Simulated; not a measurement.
# LaIn5Co (P4/mmm) as a conductor: channels at the Fermi level

Aim: how many channels does LaIn5Co (P4/mmm) offer at the Fermi level, and how does that depend on direction?

Program: an electronic-structure code. Level of theory: plane-wave DFT, PBE, PAW files; ballistic transport by layer matching (Landauer), zero bias. Results are calculated unless marked as measured.

## 1. The starting structure

It takes space group P4/mmm (No. 123, tetragonal). The conventional cell has a = 4.637 Å, b = 4.637 Å, c = 7.640 Å, α = 90.00°, β = 90.00°, γ = 90.00°. Nearest to La lie 12 In at 3.28 to 3.33 Å. Nearest to In lie 4 La at 3.28 Å and 8 In at 3.33 Å. Nearest to In lie 2 Co at 2.72 Å and 7 In at 2.86 to 3.33 Å and 2 La at 3.33 Å. Nearest to Co lie 8 In at 2.72 Å. Farther neighbours are not listed.

## 2. Ground state

A single point of the primitive cell comes first: the pressure and the density of states show where the cell and the Fermi level stand.

input.yaml

```yaml
crystal:
  lattice:
    - [4.63715529, 0.0, 0.0]
    - [0.0, 4.63715529, 0.0]
    - [0.0, 0.0, 7.6401722]
  atoms:
    - { symbol: La, position: [0.0, 0.0, 0.0] }
    - { symbol: In, position: [0.5, 0.5, 0.0] }
    - { symbol: In, position: [0.5, 0.0, 0.68703207] }
    - { symbol: In, position: [0.0, 0.5, 0.31296793] }
    - { symbol: In, position: [0.5, 0.0, 0.31296793] }
    - { symbol: In, position: [0.0, 0.5, 0.68703207] }
    - { symbol: Co, position: [0.0, 0.0, 0.5] }
hamiltonian:
  xc: pbe
scf:
  occupations: { method: methfessel_paxton, width: 0.05 }
kpoints:
  mp_grid: { grid: [9, 9, 6] }
output:
  dos: { projected: false, e_range: [-8, 6], de: 0.05 }
  forces: true
  stress: true
```

On the command line:

```bash
> dft run input.yaml --threads 2 --pin off --max-ram 4096MiB --backend cpu --events-out ev --progress --plain --runs-dir out
```

Numbers of over 12 decimals in the logs are rounded to 6 here.

The log of the run:

```text
Engine: dft, aarch64-unknown-linux-gnu
Pseudopotentials: kind: paw
Pseudopotential: La, paw, valence charge 11, recommended cutoff 420 eV (normal), La.paw
Pseudopotential: In, paw, valence charge 13, recommended cutoff 420 eV (normal), In.paw
Pseudopotential: Co, paw, valence charge 17, recommended cutoff 420 eV (normal), Co.paw
Functional definition: PBE
  parameter kappa = 0.804
  parameter beta = 0.066725
  exchange = pbe_x(kappa = kappa, mu = beta*pi^2/3)
  correlation = pbe_c(beta = beta)
Crystal: 7 atoms, lattice volume = 164.288 Å³
Basis set: ecut = 420 eV, 3209 PW (Γ), exchange–correlation on 64×64×108 points (8 copies of the dense FFT grid, shifted against one another)
Bands: 56, of which v1, the nominal top of the filled ones, is band 47 counted from 1 (46 counted from 0)
Symmetry: 16 space group operations
Space group: P4/mmm (ITA 123), of the structure as read, at distance tolerance 5.5e-5 Å
k-points: 60 of 486
Non-local potential: La, projectors of the file, l = 0: 3, l = 1: 2, l = 2: 2, l = 3: 3
Non-local potential: In, projectors of the file, l = 0: 2, l = 1: 2, l = 2: 2, l = 3: 2
Non-local potential: Co, projectors of the file, l = 0: 3, l = 1: 2, l = 2: 3, l = 3: 1
PAW form: soft (Blöchl's): semilocal exchange-correlation on the pseudo side does not see the compensation charge
PAW one-centre angular grid: La, 590 points (default); XC on 64 Gauss nodes
PAW one-centre angular grid: In, 590 points (default); XC on 64 Gauss nodes
PAW one-centre angular grid: Co, 590 points (default); XC on 64 Gauss nodes
Initial density: superposition of atomic densities (neutral atoms: chi_scale 0, normalization atom), corrected by the library's trained network
Initial wavefunctions: pseudopotential atomic-orbital guess
Functional: x = pbe(κ = 0.804, μ = 0.219515), c = pbe(β = 0.066725)
SCF iter   1: F=—  HF=-39367.452929 eV  |F-HF|=—  |Δ(HF+E_count)|=         —  Δρ=2.68e-3  dr2=2.00e-2  ethr=1.77e-3  ⟨swp⟩=6.6  Hψ=11852  notcnv=0
preconditioner: auto → Kerker (q_TF=auto, 2.481 Å⁻¹)  [metal: Δε(μ)=0.005 eV  Ē_g=12.516 eV  σ=0.050 eV  W_gap=0.09  n_scr=38 (ndim 8)  ℏωp=26.4 eV  f_vac=0.006  D(μ)=1.96/eV (n_scr^D=6)]
SCF iter   2: F=—  HF=-39367.452374 eV  |F-HF|=—  |Δ(HF+E_count)|=   5.56e-4  S|Δr|=    0.00e0  Δρ=1.02e-3  dr2=6.06e-3  ethr=2.15e-5  ⟨swp⟩=2.2  Hψ=6204  notcnv=0  defer=12
SCF iter   3: F=—  HF=-39367.451778 eV  |F-HF|=—  |Δ(HF+E_count)|=   5.96e-4  S|Δr|=    0.00e0  Δρ=4.14e-4  dr2=8.82e-4  ethr=6.52e-6  ⟨swp⟩=2.0  Hψ=3726  notcnv=0  defer=12
SCF iter   4: F=—  HF=-39367.451668 eV  |F-HF|=—  |Δ(HF+E_count)|=   1.10e-4  S|Δr|=    0.00e0  Δρ=1.92e-4  dr2=9.83e-5  ethr=9.48e-7  ⟨swp⟩=2.0  Hψ=5067  notcnv=0  defer=12
SCF iter   5: F=—  HF=-39367.451645 eV  |F-HF|=—  |Δ(HF+E_count)|=   2.25e-5  S|Δr|=    0.00e0  Δρ=4.90e-5  dr2=1.09e-5  ethr=1.06e-7  ⟨swp⟩=2.0  Hψ=4352  notcnv=0  defer=12
SCF iter   6: F=—  HF=-39367.451645 eV  |F-HF|=—  |Δ(HF+E_count)|=   2.43e-7  S|Δr|=    0.00e0  Δρ=3.00e-5  dr2=2.22e-6  ethr=1.17e-8  ⟨swp⟩=2.0  Hψ=4743  notcnv=0  defer=12
SCF iter   7: F=—  HF=-39367.451645 eV  |F-HF|=—  |Δ(HF+E_count)|=   1.55e-7  S|Δr|=    0.00e0  Δρ=1.06e-5  dr2=2.86e-7  ethr=2.38e-9  ⟨swp⟩=2.0  Hψ=5439  notcnv=0  defer=17
SCF iter   8: F=-39367.451645 eV  HF=-39367.451645 eV  |F-HF|=3.59e-8  |Δ(HF+E_count)|=   1.37e-8  S|Δr|=    0.00e0  Δρ=6.49e-6  dr2=7.23e-8  ethr=1.08e-10  ⟨swp⟩=9.9  Hψ=16948  notcnv=0
SCF 1 converged in 8 iterations: F = -39367.451645 eV  dr2 = 7.23e-8
  greatest PAW one-centre occupation: 1.001 electrons in one spin orbital (limit 2), on the Co atom at site 6 (counted from 0), in its partial waves of l = 1
SCF converged after 8 iterations
Stability not checked: this state was not tested for a lower state beside it, because cold or Methfessel-Paxton smearing, or corrected tetrahedra, fill the levels in a way that the test cannot read (fill_not_monotonic; see scf.lower_state_search)
Free energy (F): -39367.451645 eV
Harris-Foulkes:  -39367.451645 eV  (|F-HF|=3.59e-8)
Internal energy: -39367.452008 eV  (E = F + TS)
E sigma→0 (E₀):  -39367.451736 eV
Entropy (-TS):   0.000363 eV (0.052 meV/atom)
Fermi energy:    11.945665 eV
--- Per-component energies (eV) ---
  E_band       = -386.643462
  E_kinetic    = 1863.452296
  E_local      = -10120.706025  (includes V_loc(G=0)·N_el)
  E_nonlocal   = 2386.116375
  E_hartree    = 4202.579497
  E_xc         = -1378.812242
  E_vxc        = -854.337272  (∫ρ·V_xc dr)
  E_paw        = -27703.642390  (= ΣΔE_a)
  E_vpaw       = -2066.347923  (= ΣTr[D̂ρ^β])
  E_aug_tail   = 0.000189  (compensation charges beyond the density's cutoff)
  E_ewald      = -8616.439708
  E_smearing   = 0.000363  (= −TS)
  E_closure    = -0.000000  (closes the sum)
  Σ components = -39367.451645   (vs F -39367.451645, Δ=0.00e0)
--- Forces (eV/Å), atoms counted from 1 ---
  atom   1  La     0.00000000    -0.00000000     0.00000000
  atom   2  In     0.00000000     0.00000000     0.00000000
  atom   3  In     0.00000000     0.00000000     0.13094073
  atom   4  In     0.00000000     0.00000000    -0.13094073
  atom   5  In     0.00000000     0.00000000    -0.13094073
  atom   6  In     0.00000000     0.00000000     0.13094073
  atom   7  Co    -0.00000000     0.00000000     0.00000000
  max |Σ_I F_I| component: 5.55e-17 eV/Å
--- Stress (GPa, compression-positive) ---
        1.539749       0.000000       0.000000
        0.000000       1.539749       0.000000
        0.000000       0.000000       1.808672
  P = ⅓ Tr σ = 1.6294 GPa (16.294 kbar)
--- Band table (eV; the first three rows and the last of 60) ---
  k-point 0: bands = [... 43 lower, 11.0294, 11.1866, 12.5349, 12.5349, 12.8680, 12.9486, 13.1003, 13.2386, ... 5 higher]
  k-point 1: bands = [... 43 lower, 11.0294, 11.4935, 11.9642, 12.4630, 12.4630, 13.2285, 13.4097, 13.4097, ... 5 higher]
  k-point 2: bands = [... 43 lower, 11.0294, 11.3682, 11.8234, 12.3820, 12.3820, 13.5847, 13.6957, 13.6957, ... 5 higher]
  k-point 59: bands = [... 43 lower, 11.0820, 11.0821, 11.1171, 11.1777, 11.3646, 12.5453, 13.4454, 13.4601, ... 5 higher]
```

Elapsed: 45 s, on 2 threads of Arm Neoverse N1, shared host; peak memory 0.71 GiB.

This run has no spin polarisation, although Co can carry a moment.

This step gave:

* free energy: -39367.4516 eV
* energy at zero smearing: -39367.4517 eV
* Fermi energy: 11.95 eV
* pressure: 1.629 GPa

The density of states has structure finer than the step of the table below, so its rows give means over 0.25 eV, whole bins alone (the curve runs from -8 to 1.75 eV). Peaks (eV: height): -4.600: 3.75, -4.250: 4.17, -1.550: 14.9, -0.900: 18.2, 1.600: 8.56.

Cut short of the highest computed levels, where the bands run out. Density of states against energy, zero at the Fermi level; means over each step:

| energy (eV) | density of states (states/eV a cell) |
| --- | --- |
| -7.75 | 1.04 |
| -7.50 | 1.46 |
| -7.25 | 1.31 |
| -7.00 | 1.13 |
| -6.75 | 1.91 |
| -6.50 | 2.11 |
| -6.25 | 2.19 |
| -6.00 | 2.37 |
| -5.75 | 2.71 |
| -5.50 | 2.02 |
| -5.25 | 1.17 |
| -5.00 | 1.26 |
| -4.75 | 2.56 |
| -4.50 | 2.94 |
| -4.25 | 2.59 |
| -4.00 | 2.50 |
| -3.75 | 1.88 |
| -3.50 | 1.75 |
| -3.25 | 1.66 |
| -3.00 | 1.63 |
| -2.75 | 2.03 |
| -2.50 | 2.52 |
| -2.25 | 3.41 |
| -2.00 | 5.06 |
| -1.75 | 6.94 |
| -1.50 | 11.9 |
| -1.25 | 5.75 |
| -1.00 | 9.47 |
| -0.75 | 9.73 |
| -0.50 | 4.76 |
| -0.25 | 3.28 |
| 0.00 | 2.84 |
| 0.25 | 4.06 |
| 0.50 | 4.07 |
| 0.75 | 3.83 |
| 1.00 | 3.42 |
| 1.25 | 3.48 |
| 1.50 | 5.70 |

The pressure of 1.6 GPa shows that this functional would expand the cell, by an amount that the stiffness sets; the lattice is kept as given.

## 3. Current along the normal of (001)

The cell is set up so that its first two vectors span the (001) plane. A perfect crystal passes every channel, so the count of right-moving states at the Fermi level is the result. The mesh across the current, 16×16, is finer than the density's, because channels open and close sharply across the zone. Energies from -0.27 to 0.27 eV in steps of 0.036 eV cover the slope of the Fermi function at 300 K, so the program can form a conductance.

System of this step: LaIn5Co. Symmetry: P4/mmm, No. 123, tetragonal system. Conventional cell: a = 4.637 Å, b = 4.637 Å, c = 7.640 Å, α = 90.00°, β = 90.00°, γ = 90.00°. Nearest to La lie 12 In at 3.28 to 3.33 Å. In has 4 La at 3.28 Å and 8 In at 3.33 Å nearest. Nearest to In lie 2 Co at 2.72 Å and 7 In at 2.86 to 3.33 Å and 2 La at 3.33 Å. Co has 8 In at 2.72 Å nearest. built on the (0 0 1) plane. Farther neighbours are not listed.

input.yaml

```yaml
crystal:
  lattice:
    - [4.63715529, 0.0, 0.0]
    - [0.0, 4.63715529, 0.0]
    - [0.0, 0.0, 7.6401722]
  atoms:
    - { symbol: La, position: [0.0, 0.0, 0.0] }
    - { symbol: In, position: [0.5, 0.5, 0.0] }
    - { symbol: In, position: [0.5, 0.0, 0.31296793] }
    - { symbol: In, position: [0.0, 0.5, 0.31296793] }
    - { symbol: Co, position: [0.0, 0.0, 0.5] }
    - { symbol: In, position: [0.5, 0.0, 0.68703207] }
    - { symbol: In, position: [0.0, 0.5, 0.68703207] }
hamiltonian:
  xc: pbe
scf:
  occupations: { method: methfessel_paxton, width: 0.05 }
kpoints:
  mp_grid: { grid: [9, 9, 5] }
output:
  transmission:
    leads: [[0, 0]]
    kmesh: [16, 16]
    e_range: [-0.27, 0.27]
    de: 0.036
```

The log of the run:

```text
[...]
Crystal: 7 atoms, lattice volume = 164.288 Å³
Basis set: ecut = 420 eV, 3209 PW (Γ)
Bands: 56, of which v1, the nominal top of the filled ones, is band 47 counted from 1 (46 counted from 0)
Symmetry: 16 space group operations
[...]
k-points: 45 of 405
[...]
SCF iter   1: F=—  HF=-39367.455098 eV  |F-HF|=—  |Δ(HF+E_count)|=         —  Δρ=2.43e-3  dr2=1.96e-2  ethr=1.77e-3  ⟨swp⟩=6.6  Hψ=8986  notcnv=0  defer=1
[...]
SCF iter   8: F=-39367.453694 eV  HF=-39367.453694 eV  |F-HF|=5.52e-8  |Δ(HF+E_count)|=   2.54e-8  S|Δr|=    0.00e0  Δρ=7.68e-6  dr2=8.55e-8  ethr=1.08e-10  ⟨swp⟩=8.1  Hψ=8940  notcnv=0
SCF 1 converged in 8 iterations: F = -39367.453694 eV  dr2 = 8.55e-8
[...]
transmission: 50 of 450 steps passed
transmission: 90 of 450 steps passed
[...]
transmission: 450 of 450 steps passed
SCF converged after 8 iterations
[...]
Free energy (F): -39367.453694 eV
[...]
Internal energy: -39367.453687 eV  (E = F + TS)
E sigma→0 (E₀):  -39367.453692 eV
Entropy (-TS):   -0.000007 eV (-0.001 meV/atom)
Fermi energy:    11.910309 eV
[...]
--- Band table (eV; the first three rows and the last of 45) ---
  k-point 0: bands = [... 43 lower, 11.0331, 11.1876, 12.5327, 12.5327, 12.8653, 12.9459, 13.1038, 13.2344, ... 5 higher]
  k-point 1: bands = [... 43 lower, 11.0331, 11.5758, 11.7986, 12.4396, 12.4396, 13.2888, 13.4650, 13.4650, ... 5 higher]
  k-point 2: bands = [... 43 lower, 11.0331, 11.2732, 11.8937, 12.3622, 12.3622, 13.7205, 13.7708, 13.7708, ... 5 higher]
  k-point 44: bands = [... 43 lower, 11.0049, 11.0832, 11.1755, 11.1780, 11.3266, 12.4673, 13.4596, 13.5082, ... 5 higher]
--- Transmission ---
  basis      : 185 plane waves across, 10 finite elements along
  points     : 45, standing for a mesh of 16 x 16
  filling    : by the input's occupations and mesh, since the crystals that have channels conduct as metals do. If one of these is a semiconductor, that mesh has misplaced its level
  energies   : 16 from -0.270000 to 0.270000 eV about the Fermi level, 0.036000 eV apart; the leads are filled to 0.000000 eV, and channels, transmission and decay are at 0.018000 eV
  crystal 0  : In5La1Co1, at the sites [0, 0], period 7.6402 Å: whole cells are its period
    offset         : up to 0.0000 Å between an atom of the period and one for which it stands
    filled         : 31.3 meV under the level at which it is neutral
    channels       : 9.921875e-1 a spin
    conductance    : 3.5121e14 S/m² at 300 K; may be off by some 0.0 % by where its bands' edges are placed, 11.0 % from the k-mesh, 5.2 % from the distance to neutral
    slowest decay  : 0.0156 /Å at (0.3750, 0.2500)
```

Wall time 12 min (2 threads); peak memory 0.69 GiB.

Numbers from this step:

```
free energy                                : -39367.4537 eV
Fermi energy                               : 11.91 eV
cell area                                  : 21.50 Å²
ballistic conductance of the lead          : 3.51e14 S/m²
estimated errors of the lead's conductance : 0, 11, 5.2 % (band edges, k-mesh, distance from neutral)
lead conductance per cell                  : 0.9747 G₀
```

Per spin. Table of open channels, zone mean, lead by energy, zero at the Fermi level:

| energy (eV) | open channels, zone mean, lead |
| --- | --- |
| -0.270 | 0.922 |
| -0.234 | 0.766 |
| -0.198 | 0.859 |
| -0.162 | 0.828 |
| -0.126 | 0.859 |
| -0.090 | 0.875 |
| -0.054 | 0.953 |
| -0.018 | 0.938 |
| 0.018 | 0.992 |
| 0.054 | 1.10 |
| 0.090 | 1.05 |
| 0.126 | 1.04 |
| 0.162 | 0.906 |
| 0.198 | 0.922 |
| 0.234 | 1.11 |
| 0.270 | 1.22 |

Open channels over k1 and k2. At -0.0180 eV from the Fermi level (the log's summary may quote the solved energy on the other side of it).

Values, 16 rows by 16 columns:
```
0.00 0.00 0.00 0.00 2.00 0.00 0.00 1.00 1.00 1.00 0.00 0.00 2.00 0.00 0.00 0.00
0.00 0.00 0.00 1.00 0.00 1.00 0.00 1.00 1.00 1.00 0.00 1.00 0.00 1.00 0.00 0.00
0.00 0.00 1.00 1.00 1.00 1.00 0.00 1.00 3.00 1.00 0.00 1.00 1.00 1.00 1.00 0.00
1.00 2.00 0.00 1.00 1.00 1.00 1.00 1.00 3.00 1.00 1.00 1.00 1.00 1.00 0.00 2.00
1.00 0.00 1.00 1.00 1.00 1.00 1.00 1.00 3.00 1.00 1.00 1.00 1.00 1.00 1.00 0.00
0.00 0.00 0.00 0.00 1.00 1.00 2.00 3.00 2.00 3.00 2.00 1.00 1.00 0.00 0.00 0.00
1.00 1.00 1.00 1.00 1.00 1.00 3.00 2.00 2.00 2.00 3.00 1.00 1.00 1.00 1.00 1.00
1.00 1.00 1.00 3.00 3.00 3.00 2.00 2.00 2.00 2.00 2.00 3.00 3.00 3.00 1.00 1.00
1.00 1.00 1.00 1.00 1.00 1.00 3.00 2.00 2.00 2.00 3.00 1.00 1.00 1.00 1.00 1.00
0.00 0.00 0.00 0.00 1.00 1.00 2.00 3.00 2.00 3.00 2.00 1.00 1.00 0.00 0.00 0.00
1.00 0.00 1.00 1.00 1.00 1.00 1.00 1.00 3.00 1.00 1.00 1.00 1.00 1.00 1.00 0.00
1.00 2.00 0.00 1.00 1.00 1.00 1.00 1.00 3.00 1.00 1.00 1.00 1.00 1.00 0.00 2.00
0.00 0.00 1.00 1.00 1.00 1.00 0.00 1.00 3.00 1.00 0.00 1.00 1.00 1.00 1.00 0.00
0.00 0.00 0.00 1.00 0.00 1.00 0.00 1.00 1.00 1.00 0.00 1.00 0.00 1.00 0.00 0.00
0.00 0.00 0.00 0.00 2.00 0.00 0.00 1.00 1.00 1.00 0.00 0.00 2.00 0.00 0.00 0.00
0.00 0.00 0.00 0.00 1.00 1.00 0.00 1.00 1.00 1.00 0.00 1.00 1.00 0.00 0.00 0.00
```
Columns: k1 (b1) from -0.5 to 0.438; rows upwards: k2 (b2) from -0.5 to 0.438.

K parallel (0, 0); listed up to 1.5 Å⁻¹. Table of Im kz of the slowest decaying states by energy, zero at the Fermi level:

| energy (eV) | decay 1 (Å⁻¹) | decay 2 (Å⁻¹) | decay 3 (Å⁻¹) | decay 4 (Å⁻¹) |
| --- | --- | --- | --- | --- |
| -0.270 | 0.413 | 0.414 | 1.20 | 1.38 |
| -0.234 | 0.410 | 0.417 | 1.19 | 1.37 |
| -0.198 | 0.406 | 0.421 | 1.19 | 1.37 |
| -0.162 | 0.402 | 0.425 | 1.18 | 1.37 |
| -0.126 | 0.397 | 0.428 | 1.18 | 1.37 |
| -0.090 | 0.392 | 0.432 | 1.17 | 1.37 |
| -0.054 | 0.386 | 0.435 | 1.17 | 1.37 |
| -0.018 | 0.381 | 0.438 | 1.17 | 1.37 |
| 0.018 | 0.374 | 0.440 | 1.16 | 1.36 |
| 0.054 | 0.0798 | 0.368 | 0.443 | 1.16 |
| 0.090 | 0.116 | 0.361 | 0.446 | 1.15 |
| 0.126 | 0.145 | 0.353 | 0.448 | 1.15 |
| 0.162 | 0.170 | 0.344 | 0.451 | 1.14 |
| 0.198 | 0.194 | 0.335 | 0.453 | 1.14 |
| 0.234 | 0.217 | 0.325 | 0.456 | 1.13 |
| 0.270 | 0.241 | 0.313 | 0.458 | 1.12 |

The program's largest error estimate for it is 11 %, from the k-mesh.

By hand: G/A = G0 N/A = 7.748×10⁻⁵ S × 0.9747 / 21.50×10⁻²⁰ m² = 0.351×10¹⁵ S/m², with N the thermal mean of the channels per spin.

(Continued in part 2 of 2.)

[Logs are printed without paths, hosts, clocks, repeated set-up lines and the standing remarks that a program may print on its own settings, such as how far it seeks lower states.]

[Hosts, paths, dates, database ids (printed as entryN), source tags and the programs' standing remarks are cut or masked in the printed files.]
